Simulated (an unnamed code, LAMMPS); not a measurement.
**Molecular dynamics of Li+ TFSI- in sulfolane and ethylene carbonate and gamma-butyrolactone at 300 K (163 atoms)**

How do the atoms of Li+ TFSI- in sulfolane and ethylene carbonate and gamma-butyrolactone at 300 K (163 atoms) move, and what local order do they keep?

Program: the unnamed code. Level of theory: Kohn-Sham DFT, PBE+D3(BJ), PAW (set soft_2), plane waves. Results are calculated unless marked as measured.

Report form: the programs' logs are mostly left out.

### Step 1. Starting point

The cell holds 163 atoms: 30 O, 9 S, 42 C, 66 H, 2 N, 12 F and 2 Li. Its edges and angles: a = 12.381 Å, b = 12.381 Å, c = 12.381 Å, α = 90.0°, β = 90.0°, γ = 90.0°. 5 sulfolane, 2 ethylene carbonate, 3 gamma-butyrolactone, 2 Li+, 2 TFSI- placed at random, at 1.41 g/cm³; overlaps pushed apart, then 10 ps at 550 K with Joung-Cheatham ions (J. Phys. Chem. B 112, 9020 (2008)); MMFF94 bonds, angles, torsions, charges and radii (Halgren, J. Comput. Chem. 17, 490 (1996)) in harmonic and 12-6 forms; charges of ions scaled by 0.8. Snapshot after 30 ps at 300 K and fixed volume.

Limits known from the start: The network of contacts between molecules at the start is that of the classical potential that made the cell. The density was typed from a rule of thumb and may lie off the real one at this temperature. Only the Γ point is sampled, in a cell whose shortest periodic width is 12 Å.

### Step 2. How the cell was made

A classical potential makes the cell.

This step: classical MD, Joung-Cheatham ions (J. Phys. Chem. B 112, 9020 (2008)); MMFF94 bonds, angles, torsions, charges and radii (Halgren, J. Comput. Chem. 17, 490 (1996)) in harmonic and 12-6 forms; charges of ions scaled by 0.8 (LAMMPS 22 Jul 2025 - Update 4).

Input file in.lmp:

```
# Li+ TFSI- in sulfolane and ethylene carbonate and gamma-butyrolactone
units real
atom_style full
boundary p p p
bond_style harmonic
angle_style harmonic
dihedral_style opls
improper_style harmonic
special_bonds lj 0 0 0.5 coul 0 0 0.75
read_data data.lmp
neigh_modify delay 0 every 1 check yes one 4000
comm_modify cutoff 12.0
timestep 0.5
thermo_style custom step time temp pe press density
thermo_modify norm yes
# push overlapping molecules apart
pair_style soft 2.6
pair_coeff * * 0.0
variable a equal ramp(1,60)
fix ad all adapt 1 pair soft a * * v_a
velocity all create 550 717881 mom yes dist gaussian
fix lim all nve/limit 0.03
fix lan all langevin 550 550 50 717882 zero yes
thermo 1000
run 3000 post no
unfix ad
pair_style lj/cut/coul/long 9.0
pair_modify mix arithmetic tail yes
pair_coeff 1 1 0.0763 3.0960   # O
pair_coeff 2 2 0.2681 3.4180   # S
pair_coeff 3 3 0.0678 3.3680   # C
pair_coeff 4 4 0.0216 2.5400   # H
pair_coeff 5 5 0.0721 3.5530   # N
pair_coeff 6 6 0.0801 2.5590   # F
# [... 22 lines left out ...]
compute msd all msd com yes
thermo 7500
fix md all nvt temp 300 300 100
run 30000 post no
print "== T300: mean square displacement over the hold $(c_msd[4]:%.2f) A^2"
unfix md
uncompute msd
write_dump all custom T300.dump id type xs ys zs modify sort id
```

Command:

```
> lmp -in in.lmp -log none -nocite
```

The input also reads data.lmp (atoms, bonds and types; not printed here).

### Step 3. Single point at the start

A single point comes first, to see the forces before anything moves.

Input file input.yaml:

```yaml
crystal:
  lattice:
    - [12.38135, 0.0, 0.0]
    - [0.0, 12.38135, 0.0]
    - [0.0, 0.0, 12.38135]
  atoms:
    - { symbol: O, position: [0.85451, 0.93832, 0.96788] }
    - { symbol: S, position: [0.76123, 0.92261, 0.03966] }
    - { symbol: O, position: [0.66763, 0.85462, 0.01402] }
    - { symbol: C, position: [0.7147, 0.05581, 0.07824] }
    - { symbol: C, position: [0.74863, 0.07094, 0.19324] }
    - { symbol: C, position: [0.84324, 0.99858, 0.21424] }
    - { symbol: C, position: [0.8033, 0.88972, 0.17339] }
    - { symbol: H, position: [0.74715, 0.1169, 0.02821] }
    - { symbol: H, position: [0.62657, 0.07086, 0.06368] }
    - { symbol: H, position: [0.76882, 0.15706, 0.20263] }
    - { symbol: H, position: [0.68301, 0.03957, 0.24802] }
    - { symbol: H, position: [0.85732, 0.99065, 0.29936] }
    - { symbol: H, position: [0.92017, 0.02028, 0.17475] }
    - { symbol: H, position: [0.73206, 0.86288, 0.21884] }
    - { symbol: H, position: [0.86615, 0.83239, 0.17205] }
    - { symbol: O, position: [0.0571, 0.45804, 0.93887] }
    - { symbol: S, position: [0.08325, 0.36892, 0.86579] }
    - { symbol: O, position: [0.17611, 0.37818, 0.79463] }
    - { symbol: C, position: [0.96427, 0.33561, 0.78799] }
    - { symbol: C, position: [0.91368, 0.26284, 0.87576] }
    - { symbol: C, position: [0.99864, 0.18818, 0.92211] }
    - { symbol: C, position: [0.0937, 0.24971, 0.94604] }
    - { symbol: H, position: [0.91594, 0.40401, 0.76602] }
    - { symbol: H, position: [0.9858, 0.29035, 0.71676] }
    - { symbol: H, position: [0.87226, 0.30562, 0.94474] }
    - { symbol: H, position: [0.84707, 0.21531, 0.841] }
    - { symbol: H, position: [0.01227, 0.13059, 0.85743] }
    - { symbol: H, position: [0.97002, 0.15598, 0.00224] }
    - { symbol: H, position: [0.17193, 0.20746, 0.93766] }
    - { symbol: H, position: [0.08675, 0.26838, 0.03169] }
    - { symbol: O, position: [0.43299, 0.71801, 0.00167] }
    - { symbol: S, position: [0.33267, 0.65834, 0.01613] }
    [... 125 atom lines left out ...]
    - { symbol: H, position: [0.02602, 0.92236, 0.87312] }
    - { symbol: H, position: [0.05335, 0.85856, 0.00178] }
    - { symbol: H, position: [0.96803, 0.74716, 0.83392] }
    - { symbol: H, position: [0.04781, 0.67318, 0.93366] }
    - { symbol: Li, position: [0.5216, 0.85407, 0.9993] }
    - { symbol: Li, position: [0.2548, 0.36342, 0.66149] }
kpoints:
  mp_grid: { grid: [1, 1, 1] }
hamiltonian:
  xc: pbe
  dispersion: d3bj
scf:
  occupations: { method: fixed }
output:
  forces: true
```

Command:

```
> dft run input.yaml --threads 4 --pin off --max-ram 8192MiB --backend cpu --events-out ev --progress --plain --runs-dir out
```

The job ended after 24 s (4 threads of Intel Xeon Platinum 8259CL at 2.50GHz (Skylake/Cascade Lake), shared host; peak memory 2.6 GiB).

Numbers from this run:

| Quantity | Value |
| --- | --- |
| free energy | -47593.5319 eV |
| free energy per atom | -291.9849 eV/atom |
| SCF cycles | 11 |
| r.m.s. force component | 0.8944 eV/Å |
| longest force | 4.861 eV/Å |
| Fermi energy | -0.3707 eV |

The r.m.s. force component of 0.89 eV/Å sets the starting point.

Neighbours are counted within 1.34 Å (H-C), 1.85 Å (C-C), 1.73 Å (C-O), 1.62 Å (C-F), 2.21 Å (C-S), 1.88 Å (O-S), 2.52 Å (O-Li), 2.02 Å (S-N).

Length of the force by element and coordination:

```csv
element,coordination,atoms,mean length of the force (eV/Å),spread,least,most
C,all,42,2.01,0.807,0.775,4.86
C,3,5,1.49,0.503,0.775,2.26
C,4,37,2.07,0.815,0.821,4.86
F,all,12,0.838,0.323,0.211,1.51
H,all,66,0.928,0.527,0.0592,2.61
Li,all,2,0.666,0.0255,0.641,0.692
N,all,2,1.24,0.152,1.09,1.39
O,all,30,1.30,0.606,0.334,2.88
O,1,15,1.28,0.635,0.357,2.88
O,2,15,1.32,0.574,0.334,2.51
S,all,9,2.00,0.976,0.804,3.88
```

### Step 4. Dynamics started at 300 K

A Nosé–Hoover thermostat steers the temperature while disturbing the dynamics little. The time step is 0.5 fs, short enough for the stretching of bonds to hydrogen.

Edit input.yaml of step 3 so:

```diff
@@ -16 +16,8 @@
   forces: true
+md:
+  timestep: 0.5
+  n_steps: 192
+  ensemble: nvt_nose_hoover
+  temperature: 300
+  initial_velocities: maxwell_boltzmann
+  seed: 6115
```

The job ended after 29 min (4 threads; peak memory 2.6 GiB; 1.9 h of CPU time).

The program notes that it switched symmetry off.

The trajectory, sampled:

| time (fs) | T (K) | potential (meV/atom) | conserved (meV/atom) |
| --- | --- | --- | --- |
| 0.0 | 300 | 0.0 | 0.00 |
| 6.5 | 351 | -6.6 | -0.01 |
| 13.0 | 363 | -8.1 | 0.00 |
| 19.0 | 332 | -4.3 | 0.02 |
| 25.5 | 346 | -6.2 | 0.02 |
| 32.0 | 372 | -9.9 | -0.01 |
| 38.5 | 376 | -10.9 | -0.02 |
| 45.0 | 390 | -13.0 | -0.02 |
| 51.0 | 399 | -14.7 | 0.00 |
| 57.5 | 346 | -8.6 | 0.02 |
| 64.0 | 351 | -10.0 | 0.02 |
| 70.5 | 385 | -15.2 | -0.01 |
| 77.0 | 363 | -13.2 | -0.02 |
| 83.0 | 348 | -12.0 | -0.03 |
| 89.5 | 338 | -11.3 | -0.03 |
| 96.0 | 306 | -7.7 | 0.01 |

Mean square displacement from the first frame to the last: O 0.20 Å², S 0.061 Å², C 0.15 Å², H 0.37 Å², N 0.11 Å², F 0.34 Å², Li 0.14 Å².

Table of mean square displacement by time lag:

| time lag (fs) | C (Å²) | F (Å²) | H (Å²) | Li (Å²) | N (Å²) | O (Å²) | S (Å²) |
| --- | --- | --- | --- | --- | --- | --- | --- |
| 0.5 | 1.9e-5 | 1.8e-5 | 1.9e-4 | 7.3e-5 | 1.2e-5 | 1.5e-5 | 6.5e-6 |
| 4.0 | 0.00120 | 0.00114 | 0.0105 | 0.00466 | 7.3e-4 | 9.5e-4 | 4.0e-4 |
| 6.0 | 0.00257 | 0.00254 | 0.0200 | 0.0104 | 0.00161 | 0.00209 | 8.7e-4 |
| 10.0 | 0.00626 | 0.00688 | 0.0390 | 0.0284 | 0.00420 | 0.00554 | 0.00219 |
| 14.0 | 0.0104 | 0.0131 | 0.0578 | 0.0536 | 0.00756 | 0.0102 | 0.00385 |
| 18.0 | 0.0142 | 0.0208 | 0.0682 | 0.0839 | 0.0112 | 0.0159 | 0.00565 |
| 20.0 | 0.0159 | 0.0252 | 0.0696 | 0.100 | 0.0131 | 0.0190 | 0.00657 |
| 24.0 | 0.0191 | 0.0351 | 0.0757 | 0.133 | 0.0167 | 0.0258 | 0.00848 |
| 28.0 | 0.0226 | 0.0463 | 0.0885 | 0.166 | 0.0202 | 0.0332 | 0.0105 |
| 30.0 | 0.0245 | 0.0525 | 0.0952 | 0.181 | 0.0220 | 0.0372 | 0.0116 |
| 34.0 | 0.0291 | 0.0658 | 0.112 | 0.211 | 0.0257 | 0.0457 | 0.0138 |
| 38.0 | 0.0346 | 0.0804 | 0.133 | 0.237 | 0.0297 | 0.0545 | 0.0161 |
| 42.0 | 0.0408 | 0.0960 | 0.149 | 0.261 | 0.0339 | 0.0637 | 0.0185 |
| 44.0 | 0.0441 | 0.104 | 0.157 | 0.272 | 0.0363 | 0.0685 | 0.0198 |
| 48.0 | 0.0510 | 0.121 | 0.178 | 0.289 | 0.0415 | 0.0780 | 0.0223 |

The drift taken off is the plain mean over atoms, not the centre of mass, so with hydrogen in the cell the heavy atoms' values at short lags are too large.

Over the second half of 96 fs the temperature averages 358 K, falling from about 379 to 328 K (means over the first and last quarter of that half). The conserved energy stays within 0.072 meV/atom, peak to peak. From first frame to last H has the largest mean square displacement, 0.37 Å² at the end; the farthest move is 1.52 Å. The mean temperature of 358 K lies well off the 300 K of the input, so the thermostat hasn't yet brought the run to equilibrium. The count of bonds goes from 167 in the first frame to 168 in the last, by one set of cutoffs: 0 pairs passed out of them and 1 came within. The run spans 0.10 ps, too short for its means to be equilibrium values.

### Step 5. Local order late in the run

The g(r) is a mean over the second half; what follows it is taken at the last frame.

Bonds before and after, by the cutoffs listed below:

```
pair  bonds before  bonds after  mean before (Å)  mean after (Å)  spread before (Å)  spread after (Å)
 H-C            66           66            1.096           1.102              0.028             0.032
 C-C            26           26            1.498           1.558              0.025             0.048
 C-O            19           19            1.342           1.372              0.083             0.107
 C-F            12           12            1.359           1.353              0.028             0.032
 C-S            14           14            1.794           1.836              0.050             0.057
 O-S            18           18            1.457           1.454              0.018             0.024
O-Li             8            9            2.039           2.048              0.181             0.194
 S-N             4            4            1.592           1.607              0.020             0.015
```

Density 1.41 g/cm³, 11.64 Å³ an atom.

Mean of 14 frames. g(r), total and by pair (bins of 0.2 Å):

```
r (Å)  total   H-H   H-C   H-O   H-F   H-S  H-Li
 1.00   1.69  0.00  8.10  0.00  0.00  0.00  0.00
 1.20   1.63  0.00  6.80  0.00  0.00  0.00  0.00
 1.40   1.33  0.00  0.00  0.00  0.00  0.00  0.00
 1.60   0.69  0.36  0.00  0.00  0.00  0.00  0.00
 1.80   0.75  3.18  0.01  0.00  0.00  0.00  0.00
 2.00   0.40  0.11  0.59  0.93  0.20  0.00  0.00
 2.20   1.49  0.70  4.48  0.69  0.46  0.66  0.00
 2.40   1.12  2.13  0.47  0.83  0.78  3.71  0.00
 2.60   0.98  1.42  0.08  1.43  0.76  0.16  0.11
 2.80   0.85  1.20  0.48  1.48  0.77  0.33  0.43
 3.00   0.98  1.39  1.23  1.23  1.04  0.85  0.23
 3.20   0.86  0.81  1.13  1.25  0.75  1.01  0.97
 3.40   0.98  0.60  1.35  1.19  0.96  0.84  0.25
 3.60   0.87  0.55  0.84  0.90  0.73  1.70  0.84
 3.80   0.77  0.88  0.63  0.65  0.89  0.91  0.91
 4.00   0.94  1.15  0.83  0.95  1.01  0.61  0.81
 4.20   0.99  1.17  0.82  1.16  1.09  0.70  1.65
 4.40   0.91  0.93  0.84  1.11  0.95  0.66  0.78
 4.60   1.04  1.01  1.04  1.10  1.31  0.97  1.23
 4.80   1.03  1.00  0.96  0.97  1.27  1.08  1.75
 5.00   1.02  0.96  0.98  0.83  1.01  1.01  1.29
 5.20   1.04  0.90  1.05  0.95  0.86  1.00  1.05
 5.40   1.04  1.01  0.99  0.98  0.91  0.96  1.03
 5.60   1.05  1.00  1.03  1.03  1.15  1.15  0.93
 5.80   1.03  0.93  1.01  1.01  1.06  1.08  1.09
 6.00   1.05  1.01  0.97  1.09  1.08  1.43  1.44
```

Bonds by pair of elements; cutoffs follow the first minimum of g(r), held within bounds set by covalent radii, and pairs that aren't listed don't count as bonded:

```csv
pair A-B,cutoff (Å),bonds,mean length (Å),spread (Å),shortest (Å),B about A,A about B
H-C,1.34,66,1.10,0.032,1.05,1,1.57
C-C,1.85,26,1.56,0.048,1.46,1.24,1.24
C-O,1.73,19,1.37,0.107,1.20,0.452,0.633
C-F,1.62,12,1.35,0.032,1.30,0.286,1
C-S,2.21,14,1.84,0.057,1.74,0.333,1.56
O-S,1.88,18,1.45,0.024,1.42,0.6,2
O-Li,2.58,9,2.05,0.194,1.72,0.3,4.5
S-N,2.02,4,1.61,0.015,1.59,0.444,2
```

How many atoms have how many bonded neighbours:

| element | mean | 1 | 2 | 3 | 4 | 5 |
| --- | --- | --- | --- | --- | --- | --- |
| C | 3.88 | 0 | 0 | 5 | 37 | 0 |
| F | 1 | 12 | 0 | 0 | 0 | 0 |
| H | 1 | 66 | 0 | 0 | 0 | 0 |
| Li | 4.5 | 0 | 0 | 0 | 1 | 1 |
| N | 2 | 0 | 2 | 0 | 0 | 0 |
| O | 1.53 | 14 | 16 | 0 | 0 | 0 |
| S | 4 | 0 | 0 | 0 | 9 | 0 |

Bond angles, per cent of each kind in bins of 5°:

| angle (°) | C-C-H | H-C-H | C-S-O | H-C-S | C-C-C |
| --- | --- | --- | --- | --- | --- |
| 90–95 | 0.0 | 0.0 | 0.0 | 5.0 | 0.0 |
| 95–100 | 0.0 | 0.0 | 7.1 | 5.0 | 0.0 |
| 100–105 | 10.2 | 18.2 | 25.0 | 20.0 | 37.5 |
| 105–110 | 20.4 | 33.3 | 35.7 | 45.0 | 56.2 |
| 110–115 | 46.9 | 45.5 | 28.6 | 25.0 | 6.2 |
| 115–120 | 17.3 | 3.0 | 3.6 | 0.0 | 0.0 |
| 120–125 | 5.1 | 0.0 | 0.0 | 0.0 | 0.0 |

Bond angles (no mean is given where the spread exceeds 20°):

| angle | count | mean (°) | spread (°) |
| --- | --- | --- | --- |
| C-C-H | 98 | 112 | 4.9 |
| H-C-H | 33 | 109 | 4.3 |
| C-S-O | 28 | 107 | 4.5 |
| H-C-S | 20 | 107 | 4.5 |
| C-C-C | 16 | 106 | 2.7 |

Bond length by coordination (bonds to H left out):

```csv
element,coordination,atoms,mean bond length (Å)
C,3,5,1.35
C,4,37,1.57
Li,4,1,1.97
Li,5,1,2.11
O,1,14,1.38
O,2,16,1.60
```

Rings of the network by King's shortest-path rule, up to 12 atoms, one path for each pair of neighbours; H, halogens, alkali and alkaline-earth atoms are left out, and the last column divides by all other atoms, bonded or not:

| ring size (atoms) | rings | per network atom |
| --- | --- | --- |
| 5 | 10 | 0.12 |

Counting bonds as in the table, 88 % of C atoms have 4, all F atoms have 1, all H atoms have 1 and 50 % of Li atoms have 4 and as many 5 bonded neighbours. The C-C-H angle averages 112° with a spread of 5°. All rings counted have 5 atoms.

(Continued in part 2 of 2.)

[Logs are printed without paths, hosts, clocks, repeated set-up lines and the standing remarks that a program may print on its own settings, such as how far it seeks lower states.]

[Hosts, paths, dates, database ids (printed as entryN), source tags and the programs' standing remarks are cut or masked in the printed files.]

[The MMFF94 radii named for the starting cell were scaled by 0.96; in molecules described by MMFF94, hydrogen bound to N, O or S took a small fixed 12-6 site in their place.]
